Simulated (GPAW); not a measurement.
# A GW chain in GPAW: Na2S (Fm-3m), part 2 of 2

Wanted: ground state, empty states, screening and self-energy for Na2S (Fm-3m).

GPAW 26.7.0; PBE and many-body steps on it, plane waves. Known limits of the many-body steps: not at the basis limit.

So far. Step 3 (Bands along the symmetry lines): The gap is 2.490 eV, as in the run before at this level. Step 4 (Empty states on the mesh, 4×4×4 mesh, 332 bands): On this mesh the gap is 2.490 eV.

The database entry behind the starting cell differs from later determinations by our own check (about 0.15 % long), so it need not match the best structure at ambient conditions.

**5. Screening and self-energy, 4×4×4 mesh, 149 bands, screening to 96 eV**

G0W0 replaces the xc potential by the self-energy, built once from these orbitals. Only a window of levels is corrected, while the sums run over the empty bands that the input names.

This step: G0W0 on PBE, plane waves, PAW.

Contents of run.py:

```python
import json
import numpy as np
from gpaw.mpi import world
from gpaw.response.g0w0 import G0W0

gw = G0W0('full.gpw',
    filename='gw',
    kpts=[0],
    bands=(8, 12),
    ecut=96,
    nbands=149,
    integrate_gamma='WS',
    ppa=True)
gw.calculate()
res = {mode: {k: v for k, v in r.items() if k != 'sigma_eskwn'}
       for mode, r in gw.all_results.items()}

if world.rank == 0:
    with open('result.json', 'w') as f:
        json.dump(res, f, default=lambda x: x.tolist())
```

Launch:

```console
mpirun -n 4 gpaw python run.py
```

Numbers of over 12 decimals in the logs are rounded to 6 here.

What it wrote:

```text
Using integrator: PointIntegrator
FrequencyGridDescriptor(from 0.000+0.000j to 0.000+27.211j eV, 2 points)
Nonperiodic BCs:  [False False False]
Using integrator: PointIntegrator
FrequencyGridDescriptor(from 0.000+0.000j to 0.000+27.211j eV, 2 points)
Nonperiodic BCs:  [False False False]
  ___  _ _ _
 |   || | | |
 | | || | | |
 |__ ||_____|
 |___|

BZ k-points: Symmetries present (total): 48

  [... matrices ...]
64 k-points: 4 x 4 x 4 Monkhorst-Pack grid + [1/8,1/8,1/8]
8 k-points in the irreducible part of the Brillouin zone
       k-points in crystal coordinates                weights
   0:     0.00000000    0.00000000    0.00000000          1/64
   1:     0.25000000    0.25000000    0.00000000          6/64
   2:     0.25000000    0.25000000    0.25000000          8/64
   3:     0.50000000    0.25000000   -0.25000000          6/64
   4:     0.50000000    0.25000000    0.25000000         12/64
   5:     0.50000000    0.50000000    0.00000000          3/64
   6:     0.50000000    0.50000000    0.25000000         24/64
   7:     0.50000000    0.50000000    0.50000000          4/64

Distributing spins, k-points and bands (1 x 1 x 4) over 4 processes
Number of blocks: 1

Quasi particle states:
k-points (IBZ indices): [0]
Band range: (8, 12)
  [... matrices ...]
Computational parameters:
Plane wave cut-off: 96 eV
Number of bands: 149
Coulomb cutoff: None
Broadening: 0.1 eV

fxc modes: GW
Kernel: RPA
Using Godby-Needs plasmon-pole approximation:
  Fitting energy: i*E0, E0 = 1.000 Hartree
Summing all q:

Calculating screened Coulomb potential
No Coulomb truncation
FrequencyGridDescriptor(from 0.000+0.000j to 0.000+27.211j eV, 2 points)
Removing empty qpoint cache files...

Calculating chi0 body with:
    Ground state adapter containing:
    Number of spins: 1
    Number of kpoints: 64
    Number of irreducible kpoints: 8
    Number of completely occupied states: 10
    Number of partially occupied states: 10
    Occupied states memory: 2.109375 M / cpu

    Linear response parametrization:
    q_c: [0.0, 0.0, 0.0]
    Number of frequency points: 2
    Planewave cutoff: 96.0
    Number of bands: 149
    Number of planewaves: 169
    Broadening (eta): 1e-06
    comm.size: 4
    kncomm.size: 4
    blockcomm.size: 1

    Memory estimate of potentially large arrays:
        chi0_wGG: 0.871613 M / cpu
Integrating chi0 body.

Symmetries of q_c:
    Direct symmetries (Uq -> q): 48
    Indirect symmetries (TUq -> q): 0
In total 48 allowed symmetries.

  [... matrices ...]
8 groups of equivalent kpoints. 87.5% reduction.

Integral kind: response function
Integrating chi0 head and wings.

Symmetries of q_c:
    Direct symmetries (Uq -> q): 48
    Indirect symmetries (TUq -> q): 0
In total 48 allowed symmetries.

  [... matrices ...]
8 groups of equivalent kpoints. 87.5% reduction.

Integral kind: response function wings

Calculating chi0 body with:
    Ground state adapter containing:
    Number of spins: 1
    Number of kpoints: 64
    Number of irreducible kpoints: 8
    Number of completely occupied states: 10
    Number of partially occupied states: 10
    Occupied states memory: 2.109375 M / cpu

    Linear response parametrization:
[... the further q-points ...]

Results:
f:      Occupation numbers
eps:     KS-eigenvalues [eV]
vxc:     KS vxc [eV]
exx:     Exact exchange [eV]
sigma:   Self-energies [eV]
dsigma:  Self-energy derivatives
Z:       Renormalization factors
qp:      QP-energies [eV]

k-point 0 (0): (0.000, 0.000, 0.000)                GW
band       f     eps     vxc     exx   sigma  dsigma       Z      qp
                                                                   GW
   8   1.000   0.267 -13.995 -17.273   1.746  -0.288   0.777  -0.922
   9   1.000   0.267 -13.995 -17.273   1.746  -0.288   0.777  -0.922
  10   0.000   2.757  -8.303  -4.961  -2.878  -0.200   0.833   3.144
  11   0.000   7.994  -9.177  -4.697  -3.457  -0.228   0.815   8.827
```

Elapsed: 29 s, on 4 MPI ranks of Arm Neoverse V2, shared host; peak memory 1.2 GiB; 1.9 min of CPU time.

This step gave:

| Quantity | Value |
| --- | --- |
| G0W0 gap on the points computed | 4.066 eV |
| least direct G0W0 gap on the computed points | 4.066 eV |
| Z at the valence top | 0.7766 |
| Z at the conduction bottom | 0.8333 |
| starting gap on the mesh | 2.490 eV |
| k of the valence top | 0, 0, 0 |
| k of the conduction bottom | 0, 0, 0 |

The gap on the mesh goes from 2.49 eV to 4.07 eV, a correction of +1.58 eV.

Limits: finite bands, cutoff and mesh. v1 is the top filled band, c1 the lowest empty one. The levels before and after the correction (eV, zero at the valence-band top of each column):

```
           conduction bottom  valence top
Kohn-Sham               2.49         0.00
     G0W0               4.07         0.00
```

```
             level  energy (eV)
Kohn-Sham  Γ v2-v1        0.000
Kohn-Sham     Γ c1        2.490
Kohn-Sham     Γ c2        7.726
     G0W0  Γ v2-v1        0.000
     G0W0     Γ c1        4.066
     G0W0     Γ c2        9.749
```

**6. Where the time went**

Times are wall times on 4 MPI ranks of Arm Neoverse V2, shared host, good to a factor of about two.

```
                          step   time  share  memory (GiB)
                  ground state    5 s   10 %          0.64
bands along the symmetry lines  7.7 s   15 %           0.7
      empty states on the mesh   10 s   20 %           1.4
     screening and self-energy   29 s   55 %           1.2
```

**7. What came out**

| Quantity | Value |
| --- | --- |
| PBE gap | 2.49 eV, direct |
| G0W0 gap on the mesh | 4.07 eV |
| GW settings | 4×4×4 mesh, 149 bands, screening to 96 eV, Godby-Needs plasmon pole |
| known limits | not at the basis limit |

What this shows: G0W0 moves the gap on the mesh from 2.49 eV to 4.07 eV (+1.58 eV), with Z of 0.78 and 0.83 at the edges. Only 1 of the mesh's irreducible points was corrected, so a valley elsewhere could overtake. The dearest step here is «screening and self-energy». Bands and cutoff are finite, so the gap is not at the basis limit. The miss can reach some tenths of an eV and take either sign; the mesh is an error of its own. These stock PAW sets were not made for GW. In the G0W0 run levels were corrected at 1 k point alone, so a gap called «on the mesh» is the least over those, and an edge elsewhere would be missed.

[Paths, hosts, dates, memory and timing lines, banners, echoed tables and standing remarks are left out of the program output.]

[Logs are printed without paths, hosts, clocks, repeated set-up lines and the standing remarks that a program may print on its own settings, such as how far it seeks lower states.]

[Runs of the session that timed out or met a known fault of the program may be left out.]

[Hosts, paths, dates, database ids (printed as entryN), source tags and the programs' standing remarks are cut or masked in the printed files.]
